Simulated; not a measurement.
# AgI: doping and the phonons

Aim: how do added electrons or holes change the phonons of AgI?

Main program and level: unnamed code; DFT LDA, scalar-relativistic, plane waves, PAW.

### Step 1. The structure

It takes space group P4/nmm (No. 129, tetragonal). The conventional cell has a = 4.580 Å, b = 4.580 Å, c = 6.000 Å, α = 90.00°, β = 90.00°, γ = 90.00°. Ag has 4 I at 2.91 Å and 4 Ag at 3.24 Å nearest. Nearest to I lie 4 Ag at 2.91 Å. Farther neighbours and most contacts between anions are not listed.

### Step 2. The cell as tabulated

The cell keeps its given size, so that the results do not carry the functional's error in volume. The ions relax in it.

Input file input.yaml:

```yaml
crystal:
  lattice:
    - [4.58, 0.0, 0.0]
    - [0.0, 4.58, 0.0]
    - [0.0, 0.0, 6.0]
  atoms:
    - { symbol: Ag, position: [0.0, 0.0, 0.0] }
    - { symbol: Ag, position: [0.5, 0.5, 0.0] }
    - { symbol: I, position: [0.5, 0.0, 0.3] }
    - { symbol: I, position: [0.0, 0.5, 0.7] }
kpoints:
  mp_grid: { grid: [6, 6, 6] }
hamiltonian:
  xc: lda
scf:
  occupations: { method: gaussian, width: 0.02 }
output:
  forces: true
  stress: true
  eigenvalues: true
  populations: true
relax:
  adjacent_minimum: "off"
  f_tol: 0.001
  max_steps: 60
```

The run is started by

```console
> dft run input.yaml --threads 4 --pin off --max-ram 8192MiB --backend cpu --events-out ev --progress --plain --runs-dir out
```

Numbers of over 12 decimals in the logs are rounded to 6 here.

The program printed:

```text
Warning: output.stress: scf.convergence.dr2_threshold = 1e-9 eV (the default of a walk held to its f_tol) is looser than the 4e-10 eV advised for a printed stress (1e-10 eV for each atom of the cell: 4). What an SCF threshold leaves in a stress goes as its square root, and in the free energy as the threshold itself, and one threshold admits the most on a small cell: [figures from the program's tests cut] Every solve  [...]
Engine: dft, aarch64-unknown-linux-gnu
Pseudopotentials: kind: paw
Pseudopotential: Ag, paw, valence charge 19, recommended cutoff 420 eV (normal), Ag.paw
Pseudopotential: I, paw, valence charge 17, recommended cutoff 420 eV (normal), I.paw
Functional definition: SPW92
  exchange = slater_x
  correlation = pw_c
Crystal: 4 atoms, lattice volume = 125.858 Å³
Basis set: ecut = 420 eV, 2469 PW (Γ)
Bands: 44, of which v1, the nominal top of the filled ones, is band 36 counted from 1 (35 counted from 0)
Symmetry: 16 space group operations
Space group: P4/nmm (ITA 129), of the structure as read, at distance tolerance 5.0e-5 Å
k-points: 40 of 216
Non-local potential: Ag, projectors of the file, l = 0: 3, l = 1: 2, l = 2: 2, l = 3: 1
Non-local potential: I, projectors of the file, l = 0: 2, l = 1: 2, l = 2: 2, l = 3: 2
PAW form: soft (Blöchl's): semilocal exchange-correlation on the pseudo side does not see the compensation charge
PAW frozen core: Ag, regenerated for the run's functional, and the local potential with it (the file was generated under x = pbe(κ = 0.804, μ = 0.219515), c = pbe(β = 0.066725))
PAW frozen core: I, regenerated for the run's functional, and the local potential with it (the file was generated under x = pbe(κ = 0.804, μ = 0.219515), c = pbe(β = 0.066725))
PAW one-centre angular grid: Ag, 590 points (default); XC on 64 Gauss nodes
PAW one-centre angular grid: I, 590 points (default); XC on 64 Gauss nodes
Initial density: superposition of atomic densities (neutral atoms: chi_scale 0, normalization atom), corrected by the library's trained network
Initial wavefunctions: pseudopotential atomic-orbital guess
Functional: x = slater, c = lda
SCF iter   1: F=—  HF=-29628.455841 eV  |F-HF|=—  |Δ(HF+E_count)|=         —  Δρ=7.37e-3  dr2=5.38e-2  ethr=1.77e-3  ⟨swp⟩=8.1  Hψ=7630  notcnv=0  defer=1
preconditioner: auto → Resta (q_TF=auto, 2.486 Å⁻¹)  ε∞=5.3  [insulator: Δε(μ)=1.002 eV  Ē_g=9.523 eV  σ=0.020 eV  W_gap=1.00  n_scr=28 (ndim 8)  ℏωp=19.9 eV  f_vac=0.142  D(μ)=0.00/eV (n_scr^D=0)  ε∞_Penn≈5.3]
SCF iter   2: F=—  HF=-29628.441355 eV  |F-HF|=—  |Δ(HF+E_count)|=   1.45e-2  Δρ=2.81e-3  dr2=7.41e-3  ethr=7.47e-5  ⟨swp⟩=2.0  Hψ=2919  notcnv=0  defer=113
SCF iter   3: F=—  HF=-29628.439777 eV  |F-HF|=—  |Δ(HF+E_count)|=   1.58e-3  Δρ=1.19e-3  dr2=1.48e-3  ethr=1.03e-5  ⟨swp⟩=2.0  Hψ=1881  notcnv=0  defer=113
SCF iter   4: F=—  HF=-29628.439550 eV  |F-HF|=—  |Δ(HF+E_count)|=   2.27e-4  Δρ=2.07e-4  dr2=7.48e-5  ethr=2.05e-6  ⟨swp⟩=2.0  Hψ=2231  notcnv=0  defer=113
SCF iter   5: F=—  HF=-29628.439557 eV  |F-HF|=—  |Δ(HF+E_count)|=   7.76e-6  Δρ=6.21e-5  dr2=8.97e-6  ethr=1.04e-7  ⟨swp⟩=1.5  Hψ=1859  notcnv=0  defer=113
SCF iter   6: F=—  HF=-29628.439560 eV  |F-HF|=—  |Δ(HF+E_count)|=   2.84e-6  Δρ=1.68e-5  dr2=5.82e-7  ethr=1.25e-8  ⟨swp⟩=2.2  Hψ=2302  notcnv=0  defer=113
SCF iter   7: F=-29628.439561 eV  HF=-29628.439561 eV  |F-HF|=1.08e-8  |Δ(HF+E_count)|=   3.32e-7  Δρ=4.42e-6  dr2=3.53e-8  ethr=1.39e-10  ⟨swp⟩=11.3  Hψ=7870  notcnv=0
SCF 1 converged in 7 iterations: F = -29628.439561 eV  dr2 = 3.53e-8
  greatest PAW one-centre occupation: 1.002 electrons in one spin orbital (limit 2), on the Ag atom at site 1 (counted from 0), in its partial waves of l = 0
relax step   1: F+E_penalty+E_count = -29628.43956057 eV  Δ(F+E_penalty+E_count) = +0.000e0 eV  max|allowed force component| = 6.786e-1 eV/Å  Δτ_max = 0.0000 Å  (7 SCF iters, dr2 threshold 1.00e-7 eV, accepted)
Initial density: handed on by an earlier stage of this run
Initial wavefunctions: those handed on with the density
iter 1 solved again at ethr=2.58e-4 eV; its pass at ethr=3.10e-3 eV (dr2=1.86e-1 eV) is discarded
SCF iter   1: F=—  HF=-29628.549682 eV  |F-HF|=—  |Δ(HF+E_count)|=         —  Δρ=9.94e-3  dr2=1.72e-1  ethr=2.58e-4  ⟨swp⟩=1.1  Hψ=7177  notcnv=0  defer=103
preconditioner: auto → Resta (q_TF=auto, 2.486 Å⁻¹)  ε∞=5.1  [insulator: Δε(μ)=1.347 eV  Ē_g=9.796 eV  σ=0.020 eV  W_gap=1.00  n_scr=28 (ndim 8)  ℏωp=19.9 eV  f_vac=0.190  D(μ)=0.00/eV (n_scr^D=0)  ε∞_Penn≈5.1]
SCF iter   2: F=—  HF=-29628.506064 eV  |F-HF|=—  |Δ(HF+E_count)|=   4.36e-2  Δρ=4.52e-3  dr2=2.61e-2  ethr=2.38e-4  ⟨swp⟩=2.9  Hψ=3108  notcnv=0  defer=105
SCF iter   3: F=—  HF=-29628.498751 eV  |F-HF|=—  |Δ(HF+E_count)|=   7.31e-3  Δρ=1.42e-3  dr2=1.90e-3  ethr=3.63e-5  ⟨swp⟩=3.0  Hψ=3164  notcnv=0  defer=112
SCF iter   4: F=—  HF=-29628.498529 eV  |F-HF|=—  |Δ(HF+E_count)|=   2.21e-4  Δρ=4.85e-4  dr2=3.04e-4  ethr=2.64e-6  ⟨swp⟩=2.0  Hψ=2419  notcnv=0  defer=113
SCF iter   5: F=—  HF=-29628.498495 eV  |F-HF|=—  |Δ(HF+E_count)|=   3.48e-5  Δρ=1.35e-4  dr2=3.06e-5  ethr=4.23e-7  ⟨swp⟩=2.0  Hψ=2342  notcnv=0  defer=113
SCF iter   6: F=-29628.498500 eV  HF=-29628.498501 eV  |F-HF|=2.43e-7  |Δ(HF+E_count)|=   6.01e-6  Δρ=4.70e-5  dr2=2.46e-6  ethr=4.00e-8  ⟨swp⟩=11.7  Hψ=7494  notcnv=0
SCF 2 converged in 6 iterations: F = -29628.498500 eV  dr2 = 2.46e-6
relax step   2: F+E_penalty+E_count = -29628.49850027 eV  Δ(F+E_penalty+E_count) = -5.894e-2 eV  max|allowed force component| = 4.218e-1 eV/Å  Δτ_max = 0.1950 Å  (6 SCF iters, dr2 threshold 2.88e-5 eV, accepted)
SCF iter   1: F=—  HF=-29628.536753 eV  |F-HF|=—  |Δ(HF+E_count)|=         —  Δρ=4.75e-3  dr2=3.23e-2  ethr=3.96e-4  ⟨swp⟩=4.6  Hψ=4193  notcnv=0  defer=115
preconditioner: auto → Resta (q_TF=auto, 2.486 Å⁻¹)  ε∞=5.1  [insulator: Δε(μ)=1.246 eV  Ē_g=9.773 eV  σ=0.020 eV  W_gap=1.00  n_scr=28 (ndim 8)  ℏωp=19.9 eV  f_vac=0.167  D(μ)=0.00/eV (n_scr^D=0)  ε∞_Penn≈5.1]
SCF iter   2: F=—  HF=-29628.527950 eV  |F-HF|=—  |Δ(HF+E_count)|=   8.80e-3  Δρ=1.89e-3  dr2=5.17e-3  ethr=4.48e-5  ⟨swp⟩=3.0  Hψ=3414  notcnv=0  defer=115
SCF iter   3: F=—  HF=-29628.526663 eV  |F-HF|=—  |Δ(HF+E_count)|=   1.29e-3  Δρ=6.16e-4  dr2=2.84e-4  ethr=7.18e-6  ⟨swp⟩=2.1  Hψ=2972  notcnv=0  defer=115
SCF iter   4: F=—  HF=-29628.526670 eV  |F-HF|=—  |Δ(HF+E_count)|=   7.26e-6  Δρ=2.40e-4  dr2=5.75e-5  ethr=3.94e-7  ⟨swp⟩=2.2  Hψ=2687  notcnv=0  defer=115
SCF iter   5: F=-29628.526664 eV  HF=-29628.526665 eV  |F-HF|=6.88e-7  |Δ(HF+E_count)|=   5.17e-6  Δρ=4.91e-5  dr2=4.99e-6  ethr=1.54e-8  ⟨swp⟩=10.8  Hψ=8153  notcnv=0
SCF 3 converged in 5 iterations: F = -29628.526664 eV  dr2 = 4.99e-6
relax step   3: F+E_penalty+E_count = -29628.52666448 eV  Δ(F+E_penalty+E_count) = -2.816e-2 eV  max|allowed force component| = 5.959e-2 eV/Å  Δτ_max = 0.0795 Å  (5 SCF iters, dr2 threshold 1.11e-5 eV, accepted)
[...]
relax step   4: F+E_penalty+E_count = -29628.52728621 eV  Δ(F+E_penalty+E_count) = -6.217e-4 eV  max|allowed force component| = 3.295e-4 eV/Å  Δτ_max = 0.0103 Å  (5 SCF iters, dr2 threshold 2.22e-7 eV, accepted)
iter 1 solved again at ethr=3.87e-11 eV; its pass at ethr=3.10e-3 eV (dr2=2.79e-8 eV) is discarded
SCF iter   1: F=—  HF=-29628.527286 eV  |F-HF|=—  |Δ(HF+E_count)|=         —  Δρ=5.04e-6  dr2=2.78e-8  ethr=3.87e-11  ⟨swp⟩=1.0  Hψ=4480  notcnv=0
preconditioner: auto → Resta (q_TF=auto, 2.486 Å⁻¹)  ε∞=5.1  [insulator: Δε(μ)=1.265 eV  Ē_g=9.755 eV  σ=0.020 eV  W_gap=1.00  n_scr=28 (ndim 8)  ℏωp=19.9 eV  f_vac=0.168  D(μ)=0.00/eV (n_scr^D=0)  ε∞_Penn≈5.1]
SCF iter   2: F=—  HF=-29628.527286 eV  |F-HF|=—  |Δ(HF+E_count)|=   3.98e-9  Δρ=2.32e-6  dr2=8.39e-9  ethr=3.87e-11  ⟨swp⟩=3.0  Hψ=3199  notcnv=0
SCF iter   3: F=—  HF=-29628.527286 eV  |F-HF|=—  |Δ(HF+E_count)|=  6.18e-11  Δρ=1.06e-6  dr2=2.08e-9  ethr=1.16e-11  ⟨swp⟩=2.0  Hψ=2761  notcnv=0
SCF iter   4: F=-29628.527286 eV  HF=-29628.527286 eV  |F-HF|=2.55e-11  |Δ(HF+E_count)|=  1.64e-10  Δρ=2.67e-7  dr2=9.62e-11  ethr=1.39e-12  ⟨swp⟩=4.2  Hψ=5528  notcnv=0
SCF 5 converged in 4 iterations: F = -29628.527286 eV  dr2 = 9.62e-11
relax step   5: F+E_penalty+E_count = -29628.52728622 eV  Δ(F+E_penalty+E_count) = -7.130e-9 eV  max|allowed force component| = 3.263e-4 eV/Å  Δτ_max = 0.0000 Å  (4 SCF iters, accepted)
SCF converged after 4 iterations
Free energy (F): -29628.527286 eV
Harris-Foulkes:  -29628.527286 eV  (|F-HF|=2.55e-11)
Internal energy: -29628.527286 eV  (E = F + TS)
E sigma→0 (E₀):  -29628.527286 eV
Fermi energy:    8.172458 eV
--- Per-component energies (eV) ---
  E_band       = -1510.445755
  E_kinetic    = 1435.880648
  E_local      = -11279.019164  (includes V_loc(G=0)·N_el)
  E_nonlocal   = 6.164521
  E_hartree    = 5360.853889
  E_xc         = -619.468635
  E_vxc        = -723.306393  (∫ρ·V_xc dr)
  E_paw        = -16864.629633  (= ΣΔE_a)
  E_vpaw       = -1671.873711  (= ΣTr[D̂ρ^β])
  E_aug_tail   = 0.000602  (compensation charges beyond the density's cutoff)
  E_ewald      = -7671.321560
  E_core_change = 3.012045  (= ΣΔE_core)
  E_smearing   = -0.000000  (= −TS)
  E_closure    = 0.000000  (closes the sum)
  Σ components = -29628.527286   (vs F -29628.527286, Δ=0.00e0)
--- Forces (eV/Å), atoms counted from 1 ---
  atom   1  Ag     0.00000000     0.00000000    -0.00000000
  atom   2  Ag     0.00000000     0.00000000     0.00000000
  atom   3  I     -0.00000000     0.00000000    -0.00032628
  atom   4  I     -0.00000000     0.00000000     0.00032628
  max |Σ_I F_I| component: 5.26e-18 eV/Å
--- Stress (GPa, compression-positive) ---
       -2.278996       0.000000       0.000000
        0.000000      -2.278996       0.000000
        0.000000       0.000000      -0.881565
  P = ⅓ Tr σ = -1.8132 GPa (-18.132 kbar)
--- Band table (eV; the first three rows and the last of 40) ---
  k-point 0: bands = [... 32 lower, 5.6102, 7.0630, 7.5401, 7.5401, 8.8046, 10.5815, 11.2020, 12.8744, ... 4 higher]
  k-point 1: bands = [... 32 lower, 5.6848, 6.8838, 7.4250, 7.4250, 9.2307, 10.6491, 11.2896, 13.0097, ... 4 higher]
  k-point 2: bands = [... 32 lower, 5.8703, 6.6604, 7.1633, 7.1633, 10.1120, 10.8300, 11.4098, 12.4520, ... 4 higher]
  k-point 39: bands = [... 32 lower, 5.1021, 5.1021, 5.7080, 5.7080, 12.2992, 12.2992, 12.6725, 12.6725, ... 4 higher]
--- Relaxed structure (5 steps of the walk, 5 accepted, 0 SCFs on fresh bases) ---
  F+E_penalty+E_count = -29628.52728622 eV   max|allowed force component| = 3.263e-4 eV/Å
  atoms:
    - { symbol: Ag, position: [0, 0, 0.0] }
    - { symbol: Ag, position: [0.5, 0.5, 0.0] }
    - { symbol: I, position: [0.5, 0, 0.279034] }
    - { symbol: I, position: [0, 0.5, 0.720966] }
--- Löwdin populations: 4 sites ---
  site symbol       q [e]
     0     Ag     18.5561
     1     Ag     18.5561
     2      I     17.2881
     3      I     17.2881
  spilling = 0.004329 (of n_electrons = 72.000000)
```

The job ended after 12 s (4 threads of Arm Neoverse V2, shared host; peak memory 0.53 GiB).

The steps of the relaxation:

```csv
step,energy less that of the first step (eV),largest force component (eV/Å)
1,0.0000,0.6786
2,-0.0589,0.4218
3,-0.0871,0.0596
4,-0.0877,0.0003
5,-0.0877,0.0003
```

The run keeps the 16 symmetry operations that it works with, so distortions that break them were not tested.

The atoms that moved most (Å):

```csv
atom,dx,dy,dz,length
I4,0.000,0.000,0.126,0.126
I3,0.000,0.000,-0.126,0.126
```

This step gave:

* free energy: -29628.5273 eV
* pressure: -1.813 GPa
* energy per atom: -7407.1318 eV
* volume per atom: 31.46 Å³
* VBM k: 0, 0, 0
* CBM k: 0, 0, 0
* gap on the ground-state mesh: 1.265 eV
* direct gap on the ground-state mesh: 1.265 eV

The relaxation ends 22 meV an atom lower, with a largest force component of 3.3e-4 eV/Å.

### Step 3. Ground state, charge -0.4 e/cell

A single point: the atoms stay put, and the electrons are solved self-consistently.

Input file input.yaml:

```yaml
crystal:
  lattice:
    - [4.58, 0.0, 0.0]
    - [0.0, 4.58, 0.0]
    - [0.0, 0.0, 6.0]
  atoms:
    - { symbol: Ag, position: [0.0, 0.0, 0.0] }
    - { symbol: Ag, position: [0.5, 0.5, 0.0] }
    - { symbol: I, position: [0.5, 0.0, 0.2790336856] }
    - { symbol: I, position: [0.0, 0.5, 0.7209663144] }
total_charge: -0.4
kpoints:
  mp_grid: { grid: [8, 8, 6] }
hamiltonian:
  xc: lda
scf:
  occupations: { method: fermi_dirac, width: 0.1 }
  n_extra_bands: 10
output:
  forces: true
  stress: true
  eigenvalues: true
  populations: true
```

The program printed:

```text
[...]
Crystal: 4 atoms, lattice volume = 125.858 Å³
Basis set: ecut = 420 eV, 2469 PW (Γ)
Bands: 47, of which v1, the nominal top of the filled ones, is band 36 counted from 1 (35 counted from 0)
Symmetry: 16 space group operations
[...]
k-points: 60 of 384
[...]
SCF iter   1: F=—  HF=-29625.140040 eV  |F-HF|=—  |Δ(HF+E_count)|=         —  Δρ=3.57e-2  dr2=1.81e0  ethr=1.77e-3  ⟨swp⟩=9.9  Hψ=13612  notcnv=0  defer=42
[...]
SCF iter   8: F=-29624.605858 eV  HF=-29624.605858 eV  |F-HF|=4.76e-9  |Δ(HF+E_count)|=   5.43e-8  Δρ=3.48e-6  dr2=1.90e-8  ethr=1.38e-10  ⟨swp⟩=12.3  Hψ=12815  notcnv=0
SCF 1 converged in 8 iterations: F = -29624.605858 eV  dr2 = 1.90e-8
[...]
SCF converged after 8 iterations
Free energy (F): -29624.605858 eV
[...]
Internal energy: -29624.568051 eV  (E = F + TS)
E sigma→0 (E₀):  -29624.586955 eV
Entropy (-TS):   -0.037807 eV (-9.452 meV/atom)
Fermi energy:    10.112808 eV
[...]
--- Forces (eV/Å), atoms counted from 1 ---
  atom   1  Ag     0.00000000     0.00000000     0.00000000
  atom   2  Ag     0.00000000     0.00000000     0.00000000
  atom   3  I      0.00000000     0.00000000     0.37497825
  atom   4  I      0.00000000     0.00000000    -0.37497825
  max |Σ_I F_I| component: 1.11e-16 eV/Å
--- Stress (GPa, compression-positive) ---
       -0.831610       0.000000       0.000000
        0.000000      -0.831610       0.000000
        0.000000       0.000000       0.782846
  P = ⅓ Tr σ = -0.2935 GPa (-2.935 kbar)
--- Band table (eV; the first three rows and the last of 60) ---
  k-point 0: bands = [... 32 lower, 5.5841, 7.0336, 7.5244, 7.5244, 8.7357, 10.5329, 11.1216, 12.8255, ... 7 higher]
  k-point 1: bands = [... 32 lower, 5.6596, 6.8540, 7.4072, 7.4072, 9.1678, 10.6019, 11.2104, 12.9622, ... 7 higher]
  k-point 2: bands = [... 32 lower, 5.8483, 6.6349, 7.1402, 7.1402, 10.0606, 10.7888, 11.3331, 12.3603, ... 7 higher]
  k-point 59: bands = [... 32 lower, 5.0646, 5.0646, 5.7009, 5.7009, 12.2715, 12.2715, 12.6193, 12.6193, ... 7 higher]
--- Löwdin populations: 4 sites ---
  site symbol       q [e]
     0     Ag     18.6702
     1     Ag     18.6702
     2      I     17.3570
     3      I     17.3570
  spilling = 0.004774 (of n_electrons = 72.400000)
```

Wall time 5.5 s (4 threads); peak memory 0.58 GiB.

Numbers from this step:

- free energy: -29624.6059 eV
- energy at zero smearing: -29624.5870 eV
- smearing term TS: 0.03781 eV
- energy per atom: -7406.1467 eV

Force by atom:

```csv
atom,x (eV/Å),y (eV/Å),z (eV/Å),size
Ag1,0.000,0.000,0.000,0.000
Ag2,0.000,0.000,0.000,0.000
I3,0.000,0.000,0.375,0.375
I4,0.000,0.000,-0.375,0.375
```

Forces of up to 0.37 eV/Å remain, so this geometry is not at rest at this level.

### Step 4. Phonons, charge -0.4 e/cell

The force constants come from the linear response of the density to a displacement.

input.yaml, as its differences from that of step 3:

```diff
@@ -19,5 +19,4 @@
 output:
-  forces: true
-  stress: true
   eigenvalues: true
-  populations: true
+phonons:
+  method: dfpt
```

The program printed:

```text
[...]
zone centre: on kpoints.mp_grid the ground state, and the responses unless they are solved on pairs of k-points, stand on 100 of the mesh's 384 k-points, reduced under 4 symmetry operations, with k and −k counted as one. Each operation leaves every solved displacement unchanged or reverses it
[...]
Crystal: 4 atoms, lattice volume = 125.858 Å³
Basis set: ecut = 420 eV, 2469 PW (Γ), exchange–correlation on 64×64×90 points (8 copies of the dense FFT grid, shifted against one another)
Bands: 47, of which v1, the nominal top of the filled ones, is band 36 counted from 1 (35 counted from 0)
Symmetry: 16 space group operations
k-points: 100 of 384 (irreducible under 4 space group operations, time reversal used)
[...]
SCF iter   1: F=—  HF=-29625.140043 eV  |F-HF|=—  |Δ(HF+E_count)|=         —  Δρ=3.57e-2  dr2=1.81e0  ethr=1.77e-3  ⟨swp⟩=9.8  Hψ=22563  notcnv=0  defer=70
[...]
SCF iter  11: F=-29624.605859 eV  HF=-29624.605859 eV  |F-HF|=7.28e-12  |Δ(HF+E_count)|=  7.28e-12  Δρ=2.21e-8  dr2=5.44e-13  ethr=1.00e-12  ⟨swp⟩=5.0  Hψ=17875  notcnv=0
SCF 1 converged in 11 iterations: F = -29624.605859 eV  dr2 = 5.44e-13
[...]
DFPT response loops at Γ: preconditioner auto → Kerker (q_TF=auto, 2.488 Å⁻¹) (partly filled bands, converged f_vac=0.146); β = 1.00, the filter's whole step (`scf.mixing.beta` (0.50) is not read by the response loops under this deck's `scf.mixing.preconditioner`; to damp them name `kerker` or `kerker_dos`, under which they read `scf.mixing.beta`, and type it under 1.00, their step now; both keys bind the ground state too); Broyden in place of MSR1
SCF converged after 11 iterations
Free energy (F): -29624.605859 eV
[...]
Internal energy: -29624.568052 eV  (E = F + TS)
E sigma→0 (E₀):  -29624.586956 eV
Entropy (-TS):   -0.037806 eV (-9.452 meV/atom)
Fermi energy:    10.112785 eV
[...]
--- Band table (eV; the first three rows and the last of 100) ---
  k-point 0: bands = [... 32 lower, 5.5841, 7.0336, 7.5244, 7.5244, 8.7357, 10.5329, 11.1216, 12.8255, ... 7 higher]
  k-point 1: bands = [... 32 lower, 5.6596, 6.8539, 7.4072, 7.4072, 9.1678, 10.6018, 11.2103, 12.9622, ... 7 higher]
  k-point 2: bands = [... 32 lower, 5.8482, 6.6349, 7.1402, 7.1402, 10.0606, 10.7888, 11.3331, 12.3602, ... 7 higher]
  k-point 99: bands = [... 32 lower, 5.0645, 5.0645, 5.7008, 5.7008, 12.2714, 12.2714, 12.6193, 12.6193, ... 7 higher]
--- Phonons (Γ-DFPT): 4 representative perturbations + reference, on 100 of 384 k-points (Σ response iterations 12) ---
  k mesh reduced under 4 symmetry operations, with k and −k counted as one. Each operation leaves every solved displacement unchanged or reverses it
  ASR residual: 1.626e-4 → 0.000e0 eV/Å²; symmetrization residual: 3.184e-5 eV/Å²
  ASR residual per site (eV/Å²): 1.63e-4 1.63e-4 7.00e-5 7.00e-5
  Γ frequencies (cm⁻¹): -52.85 -52.85 0.00 0.00 0.00 75.25 88.25 88.25 109.75 110.94 110.94 114.11
  non-analytic LO–TO correction: not included (Born effective charges unavailable; polar crystals: no LO–TO splitting at Γ)
```

Run time: 59 s. Hardware: 4 threads; peak memory 1.8 GiB; 3.8 min of CPU time.

This step gave:

```
point group : 4/mmm
```

### Step 5. Self-consistent run, charge -0.16 e/cell

input.yaml, as its differences from that of step 4:

```diff
@@ -10,3 +10,3 @@
     - { symbol: I, position: [0.0, 0.5, 0.7209663144] }
-total_charge: -0.4
+total_charge: -0.16
 kpoints:
@@ -19,4 +19,5 @@
 output:
+  forces: true
+  stress: true
   eigenvalues: true
-phonons:
-  method: dfpt
+  populations: true
```

The program printed:

```text
[...]
Crystal: 4 atoms, lattice volume = 125.858 Å³
Basis set: ecut = 420 eV, 2469 PW (Γ)
Bands: 47, of which v1, the nominal top of the filled ones, is band 36 counted from 1 (35 counted from 0)
Symmetry: 16 space group operations
[...]
k-points: 60 of 384
[...]
k-point 2: bands = [... 32 lower, 5.8593, 6.6488, 7.1523, 7.1523, 10.0905, 10.8104, 11.3766, 12.4133, ... 7 higher]
  k-point 59: bands = [... 32 lower, 5.0841, 5.0841, 5.7006, 5.7006, 12.2860, 12.2860, 12.6491, 12.6491, ... 7 higher]
--- Löwdin populations: 4 sites ---
  site symbol       q [e]
     0     Ag     18.6016
     1     Ag     18.6016
     2      I     17.3177
     3      I     17.3177
  spilling = 0.004454 (of n_electrons = 72.160000)
[key lines of the parts left out:]
SCF converged after 8 iterations
Free energy (F): -29627.005607 eV
Fermi energy:    9.837053 eV
P = ⅓ Tr σ = -1.2112 GPa (-12.112 kbar)
```

Run time: 5.1 s. Hardware: 4 threads; peak memory 0.58 GiB.

[end of part 1 of 2]

[Launcher and loader lines and one remark on files are left out of these logs.]

[Logs are printed without paths, hosts, clocks, repeated set-up lines and the standing remarks that a program may print on its own settings, such as how far it seeks lower states.]

[Hosts, paths, dates, database ids (printed as entryN), source tags and the programs' standing remarks are cut or masked in the printed files.]
